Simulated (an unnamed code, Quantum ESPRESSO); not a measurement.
# SiC (Moissanite 3C): what goes wrong in a phonon run

Wanted: the program's answer to mistakes in the inputs for SiC (Moissanite 3C).

Method: DFT PBE, scalar-relativistic, plane waves, SG15 norm-conserving pseudopotentials, in Quantum ESPRESSO 7.5.

Most raw output is cut from this account.

## 1. The starting structure

The structure is cubic, space group F-43m (No. 216). The conventional cell has a = 4.381 Å, b = 4.381 Å, c = 4.381 Å, α = 90.00°, β = 90.00°, γ = 90.00°. Si has 4 C at 1.90 Å nearest. Nearest to C lie 4 Si at 1.90 Å. Farther neighbours are not listed.

## 2. Self-consistent run for the response

The response is built on this ground state, so it is converged far tighter than an energy would need. With a gap, occupations are fixed, which also allows the response to an electric field.

Input file scf.in:

```
&CONTROL
  calculation = 'scf'
  prefix      = 'x'
  outdir      = './tmp'
  pseudo_dir  = './pseudo'
  tprnfor     = .true.
  tstress     = .true.
/
&SYSTEM
  ibrav       = 2
  celldm(1)   = 8.27937174
  nat         = 2
  ntyp        = 2
  ecutwfc     = 80.0
  occupations = 'fixed'
  nbnd        = 6
/
&ELECTRONS
  conv_thr         = 1.0d-12
  mixing_beta      = 0.7
  electron_maxstep = 100
/
ATOMIC_SPECIES
 Si     28.0850  Si.upf
 C      12.0110  C.upf
ATOMIC_POSITIONS crystal
 Si     0.000000000   0.000000000   0.000000000
 C      0.250000000   0.250000000   0.250000000
K_POINTS automatic
 12 12 12 0 0 0
```

The run is started by

```sh
OMP_NUM_THREADS=1 mpirun -n 2 pw.x -nk 2 -in scf.in > scf.out
```

It took 26 s on 2 MPI ranks of Arm Neoverse N1, shared host; 41 s of CPU time.

This step gave:

- volume per atom: 10.51 Å³
- pressure: 0.006000 GPa
- gap on the k-mesh: 1.398 eV

The cell stands at 0.0060 GPa, close enough for phonons.

## 3. Zone-centre response

At q = 0 one unit cell holds all displacements; symmetry groups them into irreducible representations that are solved one by one. The response to a field gives ε∞ and the Born charges, which polar modes need.

Input file ph.in:

```
phonons
&INPUTPH
  prefix = 'x'
  outdir = './tmp'
  fildyn = 'g.dyn'
  tr2_ph = 1.0d-18
  epsil  = .true.
/
0.000000000 0.000000000 0.000000000
```

The run is started by

```sh
OMP_NUM_THREADS=1 mpirun -n 2 ph.x -nk 2 -in ph.in > ph.out
```

It took 5.7 min on 2 MPI ranks.

This step gave:

```
miss of the charge sum rule                                       : 4.80e-4 e
largest acoustic frequency at the zone centre before the sum rule : 33.67 cm⁻¹
highest optical zone-centre mode (no LO-TO term)                  : 775.0 cm⁻¹
lowest optical zone-centre mode                                   : 775.0 cm⁻¹
mean high-frequency dielectric constant                           : 6.978
largest Born charge in size (third of the trace)                  : 2.716 e
```

Born charge (rows field, columns displacement), before the sum rule (e), principal values of the symmetric part by kind of site:

```tsv
atom	atoms with these values	low	middle	high	mean
Si1	1	2.72	2.72	2.72	2.72
C2	1	-2.72	-2.72	-2.72	-2.72
```

In full for C2:

```
-2.72  0.00  0.00
 0.00 -2.72  0.00
 0.00  0.00 -2.72
```

High-frequency dielectric tensor:

```
6.98 0.00 0.00
0.00 6.98 0.00
0.00 0.00 6.98
```

The acoustic modes at Γ come out as far as 33.7 cm⁻¹ from zero, where they should vanish, a sizeable error of basis and grid; the Born charges miss their sum rule by 4.8e-4 e, which is good.

## 4. Zone-centre response: ldisp without a mesh

It starts from a fresh copy of the ground state of step 2.

Input file ph.in:

```
phonons
&INPUTPH
  prefix = 'x'
  outdir = './tmp'
  fildyn = 'b.dyn'
  tr2_ph = 1.0d-18
  epsil  = .true.
  ldisp  = .true.
/
0.000000000 0.000000000 0.000000000
```

Wall time 6.9 s (2 MPI ranks).

The program refused the input: “Error in routine phq_readin (1): nq1, nq2, and nq3 must be greater than 0”.

The fault: ldisp without a mesh.

ldisp needs nq1, nq2 and nq3.

## 5. Linear response at Γ: no wavevector line

It starts from a fresh copy of the ground state of step 2.

Input file ph.in:

```
phonons
&INPUTPH
  prefix = 'x'
  outdir = './tmp'
  fildyn = 'b.dyn'
  tr2_ph = 1.0d-18
  epsil  = .true.
/
```

It took 1.4 s on 2 MPI ranks.

The program refused the input: “Error in routine phq_readin (1): reading xq”.

The fault: no wavevector line.

Without ldisp the wavevector has to follow the namelist.

## 6. Results

```
Ldisp without a mesh (ph.x) : refused: Error in routine phq_readin (1): nq1, nq2, and nq3 must be greater than 0
No wavevector line (ph.x)   : refused: Error in routine phq_readin (1): reading xq
```

In words: An error message ends the chain for ldisp without a mesh and no wavevector line.

[Host names and launcher messages were left out of these logs when they were recorded.]

[Logs are printed without paths, hosts, clocks, repeated set-up lines and the standing remarks that a program may print on its own settings, such as how far it seeks lower states.]

[Hosts, paths, dates, database ids (printed as entryN), source tags and the programs' standing remarks are cut or masked in the printed files.]
